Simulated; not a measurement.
**O_i (6-fold void) in SiO2 (P3_121), charge −1**

How does the lattice of SiO2 (P3_121) respond to O_i (6-fold void) at charge −1, and which states lie at the filling edge? The model is a cell of 72 host atoms with 1 O put in.

Method: plane-wave PAW DFT, r2SCAN; relaxation and single points of a defect supercell at fixed charge in a uniform background.

### 1. The starting structure

The cell holds 73 atoms: 24 Si and 49 O. Its edges and angles: a = 9.842 Å, b = 9.842 Å, c = 10.833 Å, α = 90.0°, β = 90.0°, γ = 120.0°. It derives from SiO2 (space group P3_121). Nearest the centre at fractional (0.497, 0.163, 0.100): O73 at 0.00 Å, O8 at 2.21 Å, O42 at 2.22 Å, O23 at 2.22 Å, O43 at 2.22 Å, Si3 at 2.37 Å, O18 at 2.44 Å, O49 at 2.55 Å. The cell carries charge −1.

Known beforehand: the electronic dielectric constant, (2.49, 2.49, 2.52), and the static one, (4.64, 4.64, 4.86), computed on the host (DFPT, PBEsol, on the r2SCAN cell), and a cell off the functional's own equilibrium shifts the ionic part.

The cell's shortest repeat is 9.8 Å.

The run is spin-polarised, with the moment locked to 1 μB.

### 2. Geometry, r2SCAN

Each atom starts 0.05 Å or so off its site in a random direction. Forces are taken at one point at (¼, ¼, ¼). The cell holds 1 electron more than the neutral one, with a uniform background that keeps it neutral on the whole. The electron count is odd, so at least one spin is unpaired; this run locks the moment at 1 μB.

Contents of qm1_M1.relax/input.yaml:

```yaml
crystal:
  lattice:
    - [9.84220413, 0.0, 0.0]
    - [-4.92110207, 8.52359881, 0.0]
    - [0.0, 0.0, 10.83306953]
  atoms:
    - { symbol: Si, position: [0.26551436, 0.26551436, 0.0] }
    - { symbol: Si, position: [0.0, 0.23448564, 0.33333333] }
    - { symbol: Si, position: [0.23448564, 0.0, 0.16666667] }
    - { symbol: O, position: [0.13451903, 0.2066065, 0.39229212] }
    - { symbol: O, position: [0.2933935, 0.42791253, 0.05895878] }
    - { symbol: O, position: [0.07208747, 0.36548097, 0.22562545] }
    - { symbol: O, position: [0.2066065, 0.13451903, 0.10770788] }
    - { symbol: O, position: [0.36548097, 0.07208747, 0.27437455] }
    - { symbol: O, position: [0.42791253, 0.2933935, 0.44104122] }
    - { symbol: Si, position: [0.26551436, 0.26551436, 0.5] }
    - { symbol: Si, position: [0.0, 0.23448564, 0.83333333] }
    - { symbol: Si, position: [0.23448564, 0.0, 0.66666667] }
    - { symbol: O, position: [0.13451903, 0.2066065, 0.89229212] }
    - { symbol: O, position: [0.2933935, 0.42791253, 0.55895878] }
    - { symbol: O, position: [0.07208747, 0.36548097, 0.72562545] }
    - { symbol: O, position: [0.2066065, 0.13451903, 0.60770788] }
    - { symbol: O, position: [0.36548097, 0.07208747, 0.77437455] }
    - { symbol: O, position: [0.42791253, 0.2933935, 0.94104122] }
    - { symbol: Si, position: [0.26551436, 0.76551436, 0.0] }
    - { symbol: Si, position: [0.0, 0.73448564, 0.33333333] }
    - { symbol: Si, position: [0.23448564, 0.5, 0.16666667] }
    - { symbol: O, position: [0.13451903, 0.7066065, 0.39229212] }
    - { symbol: O, position: [0.2933935, 0.92791253, 0.05895878] }
    - { symbol: O, position: [0.07208747, 0.86548097, 0.22562545] }
    - { symbol: O, position: [0.2066065, 0.63451903, 0.10770788] }
    - { symbol: O, position: [0.36548097, 0.57208747, 0.27437455] }
    - { symbol: O, position: [0.42791253, 0.7933935, 0.44104122] }
    - { symbol: Si, position: [0.26551436, 0.76551436, 0.5] }
    - { symbol: Si, position: [0.0, 0.73448564, 0.83333333] }
    - { symbol: Si, position: [0.23448564, 0.5, 0.66666667] }
    - { symbol: O, position: [0.13451903, 0.7066065, 0.89229212] }
    - { symbol: O, position: [0.2933935, 0.92791253, 0.55895878] }
    - { symbol: O, position: [0.07208747, 0.86548097, 0.72562545] }
    - { symbol: O, position: [0.2066065, 0.63451903, 0.60770788] }
    - { symbol: O, position: [0.36548097, 0.57208747, 0.77437455] }
    - { symbol: O, position: [0.42791253, 0.7933935, 0.94104122] }
    - { symbol: Si, position: [0.76551436, 0.26551436, 0.0] }
    - { symbol: Si, position: [0.5, 0.23448564, 0.33333333] }
    - { symbol: Si, position: [0.73448564, 0.0, 0.16666667] }
    - { symbol: O, position: [0.63451903, 0.2066065, 0.39229212] }
    - { symbol: O, position: [0.7933935, 0.42791253, 0.05895878] }
    - { symbol: O, position: [0.57208747, 0.36548097, 0.22562545] }
    - { symbol: O, position: [0.7066065, 0.13451903, 0.10770788] }
    - { symbol: O, position: [0.86548097, 0.07208747, 0.27437455] }
    - { symbol: O, position: [0.92791253, 0.2933935, 0.44104122] }
    - { symbol: Si, position: [0.76551436, 0.26551436, 0.5] }
    - { symbol: Si, position: [0.5, 0.23448564, 0.83333333] }
    - { symbol: Si, position: [0.73448564, 0.0, 0.66666667] }
    - { symbol: O, position: [0.63451903, 0.2066065, 0.89229212] }
    - { symbol: O, position: [0.7933935, 0.42791253, 0.55895878] }
    - { symbol: O, position: [0.57208747, 0.36548097, 0.72562545] }
    - { symbol: O, position: [0.7066065, 0.13451903, 0.60770788] }
    - { symbol: O, position: [0.86548097, 0.07208747, 0.77437455] }
    - { symbol: O, position: [0.92791253, 0.2933935, 0.94104122] }
    - { symbol: Si, position: [0.76551436, 0.76551436, 0.0] }
    - { symbol: Si, position: [0.5, 0.73448564, 0.33333333] }
    - { symbol: Si, position: [0.73448564, 0.5, 0.16666667] }
    - { symbol: O, position: [0.63451903, 0.7066065, 0.39229212] }
    - { symbol: O, position: [0.7933935, 0.92791253, 0.05895878] }
    - { symbol: O, position: [0.57208747, 0.86548097, 0.22562545] }
    - { symbol: O, position: [0.7066065, 0.63451903, 0.10770788] }
    - { symbol: O, position: [0.86548097, 0.57208747, 0.27437455] }
    - { symbol: O, position: [0.92791253, 0.7933935, 0.44104122] }
    - { symbol: Si, position: [0.76551436, 0.76551436, 0.5] }
    - { symbol: Si, position: [0.5, 0.73448564, 0.83333333] }
    - { symbol: Si, position: [0.73448564, 0.5, 0.66666667] }
    - { symbol: O, position: [0.63451903, 0.7066065, 0.89229212] }
    - { symbol: O, position: [0.7933935, 0.92791253, 0.55895878] }
    - { symbol: O, position: [0.57208747, 0.86548097, 0.72562545] }
    - { symbol: O, position: [0.7066065, 0.63451903, 0.60770788] }
    - { symbol: O, position: [0.86548097, 0.57208747, 0.77437455] }
    - { symbol: O, position: [0.92791253, 0.7933935, 0.94104122] }
    - { symbol: O, position: [0.496901, 0.162989, 0.099574] }
  host:
    repeats: [2, 2, 2]
    atoms:
      - { symbol: Si, position: [0.53102872, 0.53102872, 0.0] }
      - { symbol: Si, position: [0.0, 0.46897128, 0.66666667] }
      # ... 7 more atoms of the perfect host
total_charge: -1
basis:
  ecutwfc: 500
  xc_grid: 2
hamiltonian:
  xc: r2scan
  pseudopotentials: { kind: paw, paw: { folder: soft_1 } }
kpoints:
  mp_grid: { grid: [1, 1, 1], shift: [0.25, 0.25, 0.25] }
magnetization:
  spin_polarized: true
  initial_magnetization: 1
  spin_locking: { lock_magnetization: hard }
scf:
  occupations: { method: fixed }
  max_iter: 60
output:
  forces: true
  charged_corrections:
    epsilon: [2.49, 2.49, 2.52]
    static_epsilon: [4.64, 4.64, 4.86]
    defect_position: [0.496901, 0.162989, 0.099574]
relax:
  f_tol: 0.02
  max_steps: 80
  random_displacement: { amplitude: 0.05, seed: 7678 }
checkpoint:
  write: "../qm1_M1.relax.run"
  compress: false
  write_wavefunctions: true
  write_every: 100000
```

Started as:

```
$ dft run input.yaml --threads 8 --pin off --max-ram 22609MiB --backend cpu --events-out ev --progress --plain --runs-dir out
```

Numbers of over 12 decimals in the logs are rounded to 6 here.

Output:

```text
[... repeated set-up lines and file paths are left out, and long positions are rounded to six places ...]
Warning: This run holds its total moment fixed (magnetization.spin_locking.lock_magnetization: hard) and mixes its density by anderson or broyden (scf.mixing.algorithm, typed or taken by auto). [...]
Engine: dft, aarch64-unknown-linux-gnu
Pseudopotentials: kind: paw
Pseudopotential: Si, paw, valence charge 4, recommended cutoff 500 eV (meta_gga), soft_1/Si.paw
Pseudopotential: O, paw, valence charge 6, recommended cutoff 500 eV (meta_gga), soft_1/O.paw
Functional definition: r2SCAN
  parameter k0 = 0.174
  parameter k1 = 0.065
  parameter a1 = 4.9479
  exchange = r2scan_x(k0 = k0, k1 = k1, a1 = a1)
  correlation = r2scan_c
Crystal: 73 atoms, lattice volume = 908.797 Å³
Basis set: ecut = 500 eV, 23025 PW (Γ), exchange–correlation on 144×144×160 points (8 copies of the dense FFT grid, shifted against one another)
Bands: 269, of which v1, the nominal top of the filled ones, is band 196 counted from 1 (195 counted from 0)
Symmetry: 1 space group operations
k-points: 1
Non-local potential: Si, projectors of the file, l = 0: 2, l = 1: 2, l = 2: 1
Non-local potential: O, projectors of the file, l = 0: 2, l = 1: 2, l = 2: 1
PAW form: soft (Blöchl's): semilocal exchange-correlation on the pseudo side does not see the compensation charge
PAW frozen core: Si, regenerated for the run's functional (the file was generated under x = pbe(κ = 0.804, μ = 0.219515), c = pbe(β = 0.066725))
PAW frozen core: O, regenerated for the run's functional (the file was generated under x = pbe(κ = 0.804, μ = 0.219515), c = pbe(β = 0.066725))
PAW one-centre angular grid: Si, 302 points (default); XC on 160 Gauss nodes
PAW one-centre angular grid: O, 302 points (default); XC on 160 Gauss nodes
Initial density: superposition of atomic densities (chi_scale 0.1, normalization cell, long waves kept (reshape's long-wave potential 0.20 eV rms))
Starting moments: Σ|m| = 1 μB on 73 of 73 sites
Initial wavefunctions: pseudopotential atomic-orbital guess
Functional: x = r2scan, c = r2scan; τ floored in thin density (d = 2e-4 eV/Å³)
SCF iter   1: F=—  HF=-43300.662806 eV  |F-HF|=—  |Δ(HF+E_count)|=         —  Δρ=6.56e-2 (↑6.45e-2 ↓6.56e-2)  dr2=1.36e2  dr2_τ=4.11e0  dr2_m=1.12e0  M=1.000 μB ∫|m|=1.055 μB  β_m=1.20  ethr=3.10e-3  ⟨swp⟩=5.0  Hψ=1750  notcnv=0  defer=140
preconditioner: auto → Resta (q_TF=auto, 2.371 Å⁻¹)  ε∞=3.0  [insulator: Δε(μ)=0.255 eV  Ē_g=15.144 eV  n_scr=212 (ndim 8)  ℏωp=21.2 eV  f_vac=0.005  ε∞_Penn≈3.0]
spin=Collinear: Resta preconditioning applied to the charge; magnetization (m = ρ↑ − ρ↓) channel mixes plain (no charge-response kernel on spin).
SCF iter   2: F=—  HF=-43275.884159 eV  |F-HF|=—  |Δ(HF+E_count)|=    2.48e1  Δρ=3.27e-2 (↑3.25e-2 ↓3.27e-2)  dr2=3.65e1  dr2_τ=4.03e-1  dr2_m=7.84e-3  M=1.000 μB ∫|m|=1.187 μB  β_m=1.20  ethr=3.10e-3  ⟨swp⟩=3.5  Hψ=961  notcnv=0  defer=141  κ⁻¹=1.0e0(r=1)
SCF iter   3: F=—  HF=-43273.780020 eV  |F-HF|=—  |Δ(HF+E_count)|=    2.10e0  Δρ=1.66e-2 (↑1.64e-2 ↓1.66e-2)  dr2=4.97e0  dr2_τ=9.15e-2  dr2_m=9.20e-3  M=1.000 μB ∫|m|=1.162 μB  β_m=1.20  ethr=3.10e-3  ⟨swp⟩=3.0  Hψ=806  notcnv=0  defer=141  κ⁻¹=5.9e-2(r=2)
SCF iter   4: F=—  HF=-43274.485579 eV  |F-HF|=—  |Δ(HF+E_count)|=   7.06e-1  Δρ=1.04e-2 (↑1.04e-2 ↓1.04e-2)  dr2=1.70e0  dr2_τ=3.98e-2  dr2_m=1.67e-3  M=1.000 μB ∫|m|=1.124 μB  β_m=1.20  ethr=1.27e-3  ⟨swp⟩=2.5  Hψ=560  notcnv=0  defer=142  κ⁻¹=7.9e-3(r=3)
SCF iter   5: F=—  HF=-43274.829256 eV  |F-HF|=—  |Δ(HF+E_count)|=   3.44e-1  Δρ=1.45e-3 (↑1.38e-3 ↓1.45e-3)  dr2=4.84e-2  dr2_τ=1.25e-3  dr2_m=2.06e-3  M=1.000 μB ∫|m|=1.133 μB  β_m=1.20  ethr=4.34e-4  ⟨swp⟩=3.0  Hψ=706  notcnv=0  defer=142  κ⁻¹=6.2e-4(r=4)
SCF iter   6: F=—  HF=-43274.850506 eV  |F-HF|=—  |Δ(HF+E_count)|=   2.13e-2  Δρ=9.90e-4 (↑9.81e-4 ↓9.90e-4)  dr2=2.08e-2  dr2_τ=5.55e-4  dr2_m=5.76e-5  M=1.000 μB ∫|m|=1.125 μB  β_m=1.20  ethr=1.24e-5  ⟨swp⟩=2.5  Hψ=854  notcnv=0  defer=143  κ⁻¹=8.8e-5(r=5)
SCF iter   7: F=—  HF=-43274.863881 eV  |F-HF|=—  |Δ(HF+E_count)|=   1.34e-2  Δρ=4.36e-4 (↑3.84e-4 ↓4.36e-4)  dr2=3.34e-3  dr2_τ=7.99e-5  dr2_m=4.00e-5  M=1.000 μB ∫|m|=1.125 μB  β_m=1.20  ethr=5.33e-6  ⟨swp⟩=2.5  Hψ=703  notcnv=0  defer=143  κ⁻¹=1.6e-5(r=6)
SCF iter   8: F=—  HF=-43274.867157 eV  |F-HF|=—  |Δ(HF+E_count)|=   3.28e-3  Δρ=2.10e-4 (↑1.64e-4 ↓2.10e-4)  dr2=7.10e-4  dr2_τ=1.09e-5  dr2_m=1.54e-5  M=1.000 μB ∫|m|=1.124 μB  β_m=1.20  ethr=8.54e-7  ⟨swp⟩=2.0  Hψ=699  notcnv=0  defer=143  κ⁻¹=7.6e-6(r=7)
SCF iter   9: F=—  HF=-43274.867628 eV  |F-HF|=—  |Δ(HF+E_count)|=   4.72e-4  Δρ=1.57e-4 (↑1.08e-4 ↓1.57e-4)  dr2=2.80e-4  dr2_τ=3.46e-6  dr2_m=7.65e-6  M=1.000 μB ∫|m|=1.124 μB  β_m=1.20  ethr=1.82e-7  ⟨swp⟩=2.5  Hψ=698  notcnv=0  defer=143  κ⁻¹=7.6e-7(r=8)
SCF iter  10: F=—  HF=-43274.867786 eV  |F-HF|=—  |Δ(HF+E_count)|=   1.58e-4  Δρ=1.24e-4 (↑8.04e-5 ↓1.24e-4)  dr2=1.49e-4  dr2_τ=1.31e-6  dr2_m=4.92e-6  M=1.000 μB ∫|m|=1.124 μB  β_m=1.20  ethr=7.16e-8  ⟨swp⟩=2.5  Hψ=698  notcnv=0  defer=143  κ⁻¹=8.6e-7(r=8)
[...]
relax step  15: F+E_penalty+E_count = -43281.28256441 eV  Δ(F+E_penalty+E_count) = -1.143e-4 eV  max|allowed force component| = 1.205e-2 eV/Å  Δτ_max = 0.0105 Å  (7 SCF iters, accepted)
NSCF: frozen V_eff on 1 k-points
the band table was solved once a step of the walk had ended and its energy, with any forces and stress, was formed, with the checks that follow a solve (2911 applications of the Hamiltonian). They found nothing against the state; [...]
iter 1 solved again at ethr=2.35e-11 eV; its pass at ethr=3.10e-3 eV (dr2=9.18e-8 eV) is discarded
SCF iter   1: F=—  HF=-43281.282564 eV  |F-HF|=—  |Δ(HF+E_count)|=         —  Δρ=2.18e-6 (↑2.18e-6 ↓2.14e-6)  dr2=9.18e-8  dr2_τ=2.52e-9  dr2_m=1.12e-9  M=1.000 μB ∫|m|=1.154 μB  β_m=1.20  ethr=2.35e-11  ⟨swp⟩=1.0  Hψ=1498  notcnv=0
SCF iter   2: F=-43281.282564 eV  HF=-43281.282564 eV  |F-HF|=6.46e-8  |Δ(HF+E_count)|=   4.91e-8  Δρ=1.58e-6 (↑1.55e-6 ↓1.58e-6)  dr2=5.28e-8  dr2_τ=1.26e-9  dr2_m=1.18e-10  M=1.000 μB ∫|m|=1.154 μB  ethr=2.35e-11  ⟨swp⟩=3.0  Hψ=1232  notcnv=0
SCF 16 converged in 2 iterations: F = -43281.282564 eV  dr2 = 5.28e-8
NSCF: frozen V_eff on 1 k-points
the band table was solved once a step of the walk had ended and its energy, with any forces and stress, was formed, with the checks that follow a solve (1877 applications of the Hamiltonian). They found nothing against the state; [...]
SCF converged after 2 iterations
Stability not checked: this state was not tested for a lower state beside it, because the mixer in use, unlike msr1, does not test its closes by its own steps (another_mixer; see scf.mixing.algorithm and scf.lower_state_search)
Magnetization: 1.0000 μB (196.0000 up, 195.0000 down)
Absolute magnetization: 1.1542 μB (∫|ρ↑−ρ↓|, with the PAW one-centre terms)
Spin contamination: 0.0057 ħ² per cell (⟨S²⟩ above its minimum at these occupations)
Per-site moments (μB) at R_I (Å): [(-2.230342151879424e-5, 0.656893), (1.033096144354924e-5, 0.660583), (-0.0063122, 0.681432), [... 70 left out ...]
Free energy (F): -43281.282564 eV
Harris-Foulkes:  -43281.282564 eV  (|F-HF|=6.46e-8)
Internal energy: -43281.282564 eV  (E = F + TS)
E sigma→0 (E₀):  -43281.282564 eV
Fermi energy:    3.206369 (↑ 3.206369, ↓ 3.174751) eV
--- Per-component energies (eV) ---
  E_band       = -1921.423232
  E_kinetic    = 9588.099573
  E_local      = -23711.724683  (includes V_loc(G=0)·N_el)
  E_nonlocal   = 3046.815881
  E_hartree    = 8707.798346
  E_xc         = -4802.818198
  E_vxc        = -6339.323637  (∫ρ·V_xc dr)
  E_paw        = -20570.690699  (= ΣΔE_a)
  E_vpaw       = -2317.043271  (= ΣTr[D̂ρ^β])
  E_aug_tail   = 0.013802  (compensation charges beyond the density's cutoff)
  E_vtau       = 396.142678  (kinetic-family band-sum trace: ∫τ·v_τ [+ j·A + Jᵃ·Aᵃ] dr)
  E_ewald      = -15535.377077
  E_core_change = -3.399510  (= ΣΔE_core)
  E_smearing   = -0.000000  (= −TS)
  E_closure    = 0.000000  (closes the sum)
  E_deformation_potential = -11.958987  (in the stress; not in F)
  Σ components = -43281.282564   (vs F -43281.282564, Δ=0.00e0)
--- Forces (eV/Å), atoms counted from 1 ---
  atom   1  Si    -0.00100395    -0.00010799    -0.00159157
  atom   2  Si     0.00103425    -0.00139331    -0.00045752
  atom   3  Si     0.01205081     0.00120246    -0.00347012
  [... 4 atoms left out ...]
  atom   8  O     -0.00494234     0.00389183     0.00573205
  [... 9 atoms left out ...]
  atom  18  O     -0.00018642    -0.00016557     0.00063494
  [... 4 atoms left out ...]
  atom  23  O     -0.00295215     0.00055054    -0.00331033
  [... 13 atoms left out ...]
  atom  37  Si    -0.00047925    -0.00124288     0.00082129
  atom  38  Si    -0.00366049    -0.00038381     0.00057241
  [... 3 atoms left out ...]
  atom  42  O     -0.00094275    -0.00152833     0.00052053
  atom  43  O     -0.00097991     0.00167051    -0.00059234
  [... 5 atoms left out ...]
  atom  49  O      0.00056503     0.00026225    -0.00009871
  [... 23 atoms left out ...]
  atom  73  O     -0.00300014    -0.00246440    -0.00102118
  max |Σ_I F_I| component: 1.04e-3 eV/Å
--- Charged-cell corrections in eV (Makov–Payne, q = -1.000 e, ε = [4.640, 4.640, 4.860]) ---
  F (periodic)     = -43281.282564  (uncorrected; the corrections below are reported, never added to it)
  E_corr1          = +0.447975  (monopole, q²α_M/2ε̄L, of the cell on which ε is isotropic)
  F Makov-Payne    = -43280.834590  (F + E_corr1; no measured alignment; for a localised charge, not one spread in a band: unchecked)
  no potential alignment in this run, which stands beside a crystal: run the host's input off dft write-host-input, and read the two finished runs by dft place-levels (neither reads a slab, a wire or a sheet, whose cell leaves a vacuum)
--- Band table (eV) ---
  k-point 0 ↑: bands = ["-18.1751", "-18.0455", "-17.9868", "-17.9541", [... 261 left out ...] "15.0820", "15.1221", "15.2057", "15.2454"]
  k-point 0 ↓: bands = ["-18.1740", "-18.0451", "-17.9854", "-17.9522", [... 261 left out ...] "15.0956", "15.1266", "15.2088", "15.2495"]
--- Relaxed structure (15 steps of the walk, 15 accepted, 0 SCFs on fresh bases) ---
  F+E_penalty+E_count = -43281.28256441 eV   max|allowed force component| = 1.205e-2 eV/Å
  atoms:
    - { symbol: Si, position: [0.266812, 0.266841, 0.000903] }
    - { symbol: Si, position: [0.009803, 0.244403, 0.331776] }
    - { symbol: Si, position: [0.248190, 0.002146, 0.165337] }
    [... 4 atoms left out ...]
    - { symbol: O, position: [0.318879, 0.092034, 0.308426] }
    [... 9 atoms left out ...]
    - { symbol: O, position: [0.428734, 0.299028, 0.936586] }
    [... 4 atoms left out ...]
    - { symbol: O, position: [0.228764, 0.911921, 0.022446] }
    [... 13 atoms left out ...]
    - { symbol: Si, position: [0.768898, 0.265300, 0.000679] }
    - { symbol: Si, position: [0.487198, 0.236933, 0.341393] }
    [... 3 atoms left out ...]
    - { symbol: O, position: [0.567793, 0.363406, 0.230029] }
    - { symbol: O, position: [0.733020, 0.136512, 0.105288] }
    [... 5 atoms left out ...]
    - { symbol: O, position: [0.631715, 0.203176, 0.897392] }
    [... 23 atoms left out ...]
    - { symbol: O, position: [0.416411, 0.002902, 0.165316] }
```

Run time: 6.7 min. Hardware: 8 threads of Arm Neoverse V2, shared host; peak memory 3.7 GiB; 46 min of CPU time.

Step by step:

| step | energy less that of the first step (eV) | largest force component (eV/Å) |
| --- | --- | --- |
| 1 | 0.0000 | 5.0128 |
| 2 | -2.8804 | 3.1297 |
| 3 | -5.2424 | 2.2950 |
| 4 | -5.9958 | 0.7479 |
| 5 | -6.0730 | 0.4852 |
| 6 | -6.1460 | 0.3406 |
| 7 | -6.1915 | 0.3222 |
| 8 | -6.2400 | 0.3883 |
| 9 | -6.2969 | 0.2864 |
| 10 | -6.3471 | 0.1571 |
| 11 | -6.3856 | 0.0996 |
| 12 | -6.4072 | 0.0520 |
| 13 | -6.4138 | 0.0483 |
| 14 | -6.4144 | 0.0264 |
| 15 | -6.4145 | 0.0120 |

The atoms that moved most (Å, from the sites as typed, ahead of the random displacement, the mean shift of all atoms taken out):

| atom | dx | dy | dz | length |
| --- | --- | --- | --- | --- |
| O73 | -0.003 | -1.363 | 0.715 | 1.539 |
| O23 | -0.556 | -0.135 | -0.392 | 0.694 |
| O8 | -0.555 | 0.171 | 0.372 | 0.690 |
| O9 | 0.071 | 0.234 | 0.160 | 0.293 |
| O31 | 0.070 | -0.200 | -0.179 | 0.277 |
| O4 | 0.001 | 0.254 | 0.098 | 0.272 |
| O43 | 0.252 | 0.018 | -0.023 | 0.253 |
| O60 | 0.250 | 0.016 | -0.002 | 0.251 |

The largest force component ends at 0.0120 eV/Å, within the tolerance of 0.02 eV/Å. The energy fell by 6.41 eV, counted from the randomly displaced start.

Neighbours of O73 at the end:

| atom | distance (Å) |
| --- | --- |
| Si3 | 1.652 |
| O8 | 2.222 |
| O23 | 2.226 |
| O43 | 2.787 |
| O60 | 2.792 |
| Si38 | 2.797 |
| Si19 | 2.806 |
| O7 | 2.959 |
| O24 | 2.965 |

Among the atoms that came to bonding distance: Si3–O73 1.65 Å (from 2.37).

(Part 1 of 2 ends here.)

[Logs are printed without paths, hosts, clocks, repeated set-up lines and the standing remarks that a program may print on its own settings, such as how far it seeks lower states.]

[Hosts, paths, dates, database ids (printed as entryN), source tags and the programs' standing remarks are cut or masked in the printed files.]

[A defect's name tells the site on which it was built; relaxed atoms can leave that site.]

[For some hosts the program warned that the k-mesh of the response run may be too coarse for force constants and the static dielectric constant; such warnings are not shown here.]
